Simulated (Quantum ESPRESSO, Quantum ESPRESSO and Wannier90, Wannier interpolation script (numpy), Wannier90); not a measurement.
**W: Hall response at cheaper and tighter settings**

Aim: repeat the whole chain for W with tighter settings, and see what each step buys.

Main program and level: Quantum ESPRESSO and Wannier90; PBE, plane waves, spinors with spin–orbit coupling; Wannier interpolation.

This is a report of a sequence of runs, with most program output left out.

## (1) Starting point

It takes space group Im-3m (No. 229, cubic). Conventional cell: a = 3.165 Å, b = 3.165 Å, c = 3.165 Å, α = 90.00°, β = 90.00°, γ = 90.00°. Nearest to W lie 8 W at 2.74 Å.

As a file:

```cif
data_structure
_symmetry_space_group_name_H-M 'P 1'
_symmetry_Int_Tables_number 1
_cell_length_a 2.7407
_cell_length_b 2.7407
_cell_length_c 2.7407
_cell_angle_alpha 109.471
_cell_angle_beta 109.471
_cell_angle_gamma 109.471
_cell_volume 15.85
loop_
_atom_site_label
_atom_site_type_symbol
_atom_site_fract_x
_atom_site_fract_y
_atom_site_fract_z
_atom_site_occupancy
W1 W 0.00000 0.00000 0.00000 1
```

The cell is taken from the Crystallography Open Database. 

## (2) SCF on spinors, Quantum ESPRESSO

Without spin–orbit coupling the spin Hall conductivity of a non-magnetic crystal vanishes, so the run uses two-component states. It also sets the energy scale for the windows of the Wannier step.

scf.in

```
&control
  calculation = 'scf', prefix = 'w', outdir = './tmp', pseudo_dir = './pseudo'
/
&system
  ibrav = 0, nat = 1, ntyp = 1
  ecutwfc = 56
  occupations = 'smearing', smearing = 'fd', degauss = 0.003675
  nbnd = 29
  noncolin = .true., lspinorb = .true.
/
&electrons
  conv_thr = 1e-09, mixing_beta = 0.4, mixing_mode = 'plain', electron_maxstep = 100
/
CELL_PARAMETERS angstrom
 -1.58234500 1.58234500 1.58234500
 1.58234500 -1.58234500 1.58234500
 1.58234500 1.58234500 -1.58234500
ATOMIC_SPECIES
 W 1.0 W.upf
ATOMIC_POSITIONS crystal
 W 0.00000000 0.00000000 0.00000000
K_POINTS automatic
 8 8 8 0 0 0
```

Command:

```sh
$ OMP_NUM_THREADS=1 mpirun -n 8 pw.x -nk 8 -in scf.in > scf.out
```

Elapsed: 3.2 s, on 8 MPI ranks of Arm Neoverse V1, shared host.

This step gave:

* Fermi energy: 22.44 eV

The run, held to time reversal, converged; its Fermi energy lies at 22.44 eV on this program's zero.

## (3) Non-self-consistent run

This interface needs every point of a uniform mesh, without symmetry, and many empty states for the outer window.

nscf.in

```
&control
  calculation = 'nscf', prefix = 'w', outdir = './tmp', pseudo_dir = './pseudo', verbosity = 'low'
/
&system
  ibrav = 0, nat = 1, ntyp = 1
  ecutwfc = 56
  occupations = 'smearing', smearing = 'fd', degauss = 0.003675
  nbnd = 46
  noncolin = .true., lspinorb = .true.
  nosym = .true., noinv = .true.
/
&electrons
  conv_thr = 1e-09, mixing_beta = 0.4, mixing_mode = 'plain', electron_maxstep = 100, diago_full_acc = .true.
/
CELL_PARAMETERS angstrom
 -1.58234500 1.58234500 1.58234500
 1.58234500 -1.58234500 1.58234500
 1.58234500 1.58234500 -1.58234500
ATOMIC_SPECIES
 W 1.0 W.upf
ATOMIC_POSITIONS crystal
 W 0.00000000 0.00000000 0.00000000
K_POINTS crystal
125
 0.0000000000 0.0000000000 0.0000000000 0.00800000
 0.0000000000 0.0000000000 0.2000000000 0.00800000
 0.0000000000 0.0000000000 0.4000000000 0.00800000
 ... (the rest of the uniform mesh)
```

Command:

```sh
$ OMP_NUM_THREADS=1 mpirun -n 8 pw.x -nk 8 -in nscf.in > nscf.out
```

Run time: 18 s. Hardware: 8 MPI ranks.

## (4) The interface to Wannier90

Overlaps between neighbouring points give spreads and the position operator; the spin matrices serve the spin current.

pw2wan.in

```
&inputpp
  outdir = './tmp', prefix = 'w', seedname = 'w'
  write_mmn = .true., write_amn = .true., write_spn = .true., spn_formatted = .true.
/
```

Command:

```sh
$ OMP_NUM_THREADS=1 mpirun -n 8 pw2wannier90.x -in pw2wan.in > pw2wannier90.out
```

Run time: 8.6 s. Hardware: 8 MPI ranks; 68 s of CPU time.

## (5) Wannier90

The subspace is chosen for smoothness across the zone with the frozen states kept; with no localisation steps the functions are the projections of the trial orbitals on that subspace.

w.win

```
num_wann = 18
num_bands = 38
exclude_bands = 1-8
dis_win_max = 64.56
dis_froz_max = 24.44
dis_num_iter = 100
dis_conv_tol = 1e-7
dis_mix_ratio = 0.8
num_iter = 0
conv_tol = 1e-6
conv_window = 4
num_print_cycles = 50
guiding_centres = true
spinors = true
spn_formatted = true
write_u_matrices = true
begin projections
f=0.000000,0.000000,0.000000:s;p;d
end projections
begin unit_cell_cart
ang
 -1.58234500 1.58234500 1.58234500
 1.58234500 -1.58234500 1.58234500
 1.58234500 1.58234500 -1.58234500
end unit_cell_cart
begin atoms_frac
W 0.00000000 0.00000000 0.00000000
end atoms_frac
mp_grid = 5 5 5
begin kpoints
 0.0000000000 0.0000000000 0.0000000000
 0.0000000000 0.0000000000 0.2000000000
 0.0000000000 0.0000000000 0.4000000000
 ... (the rest of the uniform mesh)
end kpoints
```

Command:

```sh
$ OMP_NUM_THREADS=1 mpirun -n 8 wannier90.x w > wannier90.out
```

Numbers from this step:

```yaml
gauge_invariant_spread: 16.00 Å²
diagonal_spread: 0.001961 Å²
off_diagonal_spread: 11.16 Å²
total_spread: 27.16 Å²
```

Interpolated by postw90 (geninterp) along a path through the zone, the model misses the run's bands near the Fermi energy by 55 meV r.m.s. (239 meV at most).

## (6) Sums over the zone

Now the model is summed over the zone. Several meshes show the convergence; the finer ones use the symmetry of the state to skip equivalent points.

A script takes Wannier90's subspace and gauge as they are, with no iterations of its own, and reads the exact spin matrices. Pairs of states closer than 0.02 eV are damped in the spin and orbital sums (the key broadening serves the optics alone). Meshes are rounded to multiples of the Wannier mesh, and the results are averaged over the point group, which imposes its zeros and equalities. 

berry.in

```
seed = w
model = wannier90
reduce_mesh = true
fermi_energy = 22.44095
temperature = 300
threads = 8
electrons = 6
meshes = 45 45 45  95 95 95  140 140 140
outer_window = 12.73 64.56
frozen_window = 12.73 24.44
broadening = 0.2
```

Command:

```sh
$ python berry.py berry.in
```

It took 17 s on 8 threads; peak memory 0.22 GiB; 2 min of CPU time.

The model misses the run's bands near the Fermi energy by more than 50 meV r.m.s. or 400 meV, so its sums are not taken as properties.

Read from the output:

* least singular value of the projections: 0.04171
* miss along the path near the Fermi energy, r.m.s.: 0.0548 eV
* miss along the path near the Fermi energy, largest: 0.2387 eV

## (7) SCF on spinors, Quantum ESPRESSO

The chain is run anew with the cutoff, the self-consistent mesh, the Wannier mesh and the top of the frozen window raised together, so their effects aren't told apart.

Edit scf.in of step 2 so:

```diff
@@ -5,3 +5,3 @@
   ibrav = 0, nat = 1, ntyp = 1
-  ecutwfc = 56
+  ecutwfc = 63
   occupations = 'smearing', smearing = 'fd', degauss = 0.003675
@@ -22,2 +22,2 @@
 K_POINTS automatic
- 8 8 8 0 0 0
+ 9 9 9 0 0 0
```

Command:

```sh
$ OMP_NUM_THREADS=1 mpirun -n 8 pw.x -nk 8 -in scf.in > scf.out
```

Elapsed: 6.5 s, on 8 MPI ranks.

Read from the output:

| Quantity | Value |
| --- | --- |
| Fermi energy | 22.66 eV |

The run, held to time reversal, converged; its Fermi energy lies at 22.66 eV on this program's zero.

Against the run before, the free energy moves by -14 meV an atom.

## (8) Wannier90

Wannier90 is run for this member, with no localisation steps.

Edit w.win of step 5 so:

```diff
@@ -3,4 +3,4 @@
 exclude_bands = 1-8
-dis_win_max = 64.56
-dis_froz_max = 24.44
+dis_win_max = 64.8
+dis_froz_max = 25.66
 dis_num_iter = 100
@@ -28,7 +28,7 @@
 end atoms_frac
-mp_grid = 5 5 5
+mp_grid = 6 6 6
 begin kpoints
  0.0000000000 0.0000000000 0.0000000000
- 0.0000000000 0.0000000000 0.2000000000
- 0.0000000000 0.0000000000 0.4000000000
+ 0.0000000000 0.0000000000 0.1666666667
+ 0.0000000000 0.0000000000 0.3333333333
  ... (the rest of the uniform mesh)
```

Command:

```sh
$ OMP_NUM_THREADS=1 mpirun -n 8 wannier90.x w > wannier90.out
```

Read from the output:

| Quantity | Value |
| --- | --- |
| gauge-invariant spread | 16.69 Å² |
| diagonal spread | 0.003061 Å² |
| off-diagonal spread | 11.84 Å² |
| total spread | 28.53 Å² |

Interpolated by postw90 (geninterp) along a path through the zone, the model misses the run's bands near the Fermi energy by 16 meV r.m.s. (61 meV at most).

## (9) Berry-phase sums

The same sums are made on Wannier90's model.

berry.in

```
seed = w
model = wannier90
reduce_mesh = true
fermi_energy = 22.66284
temperature = 300
threads = 8
electrons = 6
meshes = 42 42 42  96 96 96  138 138 138
outer_window = 12.73 64.8
frozen_window = 12.73 25.66
broadening = 0.2
```

Command:

```sh
$ python berry.py berry.in
```

Wall time 19 s (8 threads); peak memory 0.33 GiB.

Counting electrons on the dense mesh moves the Fermi energy by -75 meV from the typed one; the mesh and smearing of the self-consistent run and the miss of the model all enter. All sums of the script use the moved value.

The model follows the run's bands within 1.5 eV of the Fermi energy to 16 meV r.m.s. and 61 meV at worst, inside the 50 and 400 meV that were set as limits.

On the meshes from coarse to fine the spin Hall component z:xy at 300 K reads -810, -811 and -811 (hbar/e) S/cm. The last step changes it by under 1 %, so at the Fermi energy the sum has settled for this model.

## (10) The state with spin–orbit coupling, Quantum ESPRESSO

Edit scf.in of step 7 so:

```diff
@@ -5,3 +5,3 @@
   ibrav = 0, nat = 1, ntyp = 1
-  ecutwfc = 63
+  ecutwfc = 74
   occupations = 'smearing', smearing = 'fd', degauss = 0.003675
@@ -22,2 +22,2 @@
 K_POINTS automatic
- 9 9 9 0 0 0
+ 12 12 12 0 0 0
```

Command:

```sh
$ OMP_NUM_THREADS=1 mpirun -n 8 pw.x -nk 8 -in scf.in > scf.out
```

The job ended after 10 s (8 MPI ranks; 83 s of CPU time).

This step gave:

| Item | Value |
| --- | --- |
| Fermi energy | 22.48 eV |

The run, held to time reversal, converged; its Fermi energy lies at 22.48 eV on this program's zero.

Against the run before, the free energy moves by 3.3 meV an atom.

## (11) Wannier90

Edit w.win of step 8 so:

```diff
@@ -3,4 +3,4 @@
 exclude_bands = 1-8
-dis_win_max = 64.8
-dis_froz_max = 25.66
+dis_win_max = 64.27
+dis_froz_max = 26.48
 dis_num_iter = 100
@@ -28,7 +28,7 @@
 end atoms_frac
-mp_grid = 6 6 6
+mp_grid = 8 8 8
 begin kpoints
  0.0000000000 0.0000000000 0.0000000000
- 0.0000000000 0.0000000000 0.1666666667
- 0.0000000000 0.0000000000 0.3333333333
+ 0.0000000000 0.0000000000 0.1250000000
+ 0.0000000000 0.0000000000 0.2500000000
  ... (the rest of the uniform mesh)
```

Command:

```sh
$ OMP_NUM_THREADS=1 mpirun -n 8 wannier90.x w > wannier90.out
```

This step gave:

* gauge-invariant spread: 17.31 Å²
* diagonal spread: 0.002588 Å²
* off-diagonal spread: 12.42 Å²
* total spread: 29.74 Å²

Interpolated by postw90 (geninterp) along a path through the zone, the model misses the run's bands near the Fermi energy by 5.2 meV r.m.s. (18 meV at most).

## (12) Berry-phase sums

berry.in

```
seed = w
model = wannier90
reduce_mesh = true
fermi_energy = 22.47637
temperature = 300
threads = 8
electrons = 6
meshes = 40 40 40  96 96 96  144 144 144
outer_window = 12.73 64.27
frozen_window = 12.73 26.48
broadening = 0.2
```

Command:

```sh
$ python berry.py berry.in
```

Run time: 23 s. Hardware: 8 threads; peak memory 0.71 GiB; 2.3 min of CPU time.

Counting electrons on the dense mesh moves the Fermi energy by +108 meV from the typed one; the mesh and smearing of the self-consistent run and the miss of the model all enter. All sums of the script use the moved value.

The model follows the run's bands within 1.5 eV of the Fermi energy to 5.2 meV r.m.s. and 18 meV at worst, inside the 50 and 400 meV that were set as limits.

On the meshes from coarse to fine the spin Hall component z:xy at 300 K reads -818, -821 and -820 (hbar/e) S/cm. The last step changes it by under 1 %, so at the Fermi energy the sum has settled for this model.

## (13) Trends

| run | spin Hall conductivity ((hbar/e) S/cm) | miss along the path near the Fermi energy, r.m.s. (eV) |
| --- | --- | --- |
| 857.2 eV, SCF 9×9×9, Wannier 6×6×6 | -811 | 0.0158 |
| 1006.8 eV, SCF 12×12×12, Wannier 8×8×8 | -820 | 0.0052 |

The runs together, line z:xy. Spin Hall conductivity, z:xy against shift of the Fermi energy, zero at the neutral filling; values in (hbar/e) S/cm:

| shift of the Fermi energy (eV) | 857.2 eV, SCF 9×9×9, Wannier 6×6×6 | 1006.8 eV, SCF 12×12×12, Wannier 8×8×8 |
| --- | --- | --- |
| -1.50 | -569 | -576 |
| -1.40 | -724 | -718 |
| -1.30 | -824 | -819 |
| -1.20 | -910 | -905 |
| -1.10 | -979 | -974 |
| -1.00 | -1040 | -1036 |
| -0.90 | -1088 | -1084 |
| -0.80 | -1098 | -1091 |
| -0.65 | -1052 | -1047 |
| -0.55 | -1016 | -1015 |
| -0.45 | -982 | -984 |
| -0.35 | -944 | -949 |
| -0.25 | -907 | -914 |
| -0.15 | -868 | -877 |
| -0.05 | -830 | -839 |
| 0.00 | -811 | -820 |
| 0.05 | -793 | -802 |
| 0.15 | -758 | -759 |
| 0.25 | -710 | -703 |
| 0.35 | -650 | -635 |
| 0.45 | -591 | -574 |
| 0.55 | -541 | -523 |
| 0.65 | -498 | -478 |
| 0.80 | -444 | -423 |
| 0.90 | -414 | -394 |
| 1.00 | -390 | -368 |
| 1.10 | -368 | -347 |
| 1.20 | -350 | -327 |
| 1.30 | -333 | -309 |
| 1.40 | -316 | -292 |
| 1.50 | -296 | -270 |

## (14) Outcome

```
spin Hall conductivity z:xy, 857.2 eV, SCF 9×9×9, Wannier 6×6×6     : -811 (hbar/e) S/cm
spin Hall conductivity z:xy, 1006.8 eV, SCF 12×12×12, Wannier 8×8×8 : -820 (hbar/e) S/cm
```

In words: Runs whose values don't stand are left out. From the first to the last of the runs compared the spin Hall conductivity goes from -811 to -820 (hbar/e) S/cm; the last two runs agree within 2 %. The non-self-consistent and interface steps are shown for the first run alone. Only the intrinsic part is computed; wherever there are carriers, scattering adds side-jump and skew parts of either sign.

[Logs and program files are shortened in this print: banners, set-up blocks, solver, clock and traceback lines can be left out without a mark of their own.]

[Logs are printed without paths, hosts, clocks, repeated set-up lines and the standing remarks that a program may print on its own settings, such as how far it seeks lower states.]

[Hosts, paths, dates, database ids (printed as entryN), source tags and the programs' standing remarks are cut or masked in the printed files.]

[Where a cell is said to come from a database of computed structures, the database is the Materials Project.]

[Lattice constants of own cells that a recipe calls measured were typed without a cited source.]

[This study's Quantum ESPRESSO runs used version 7.5.]
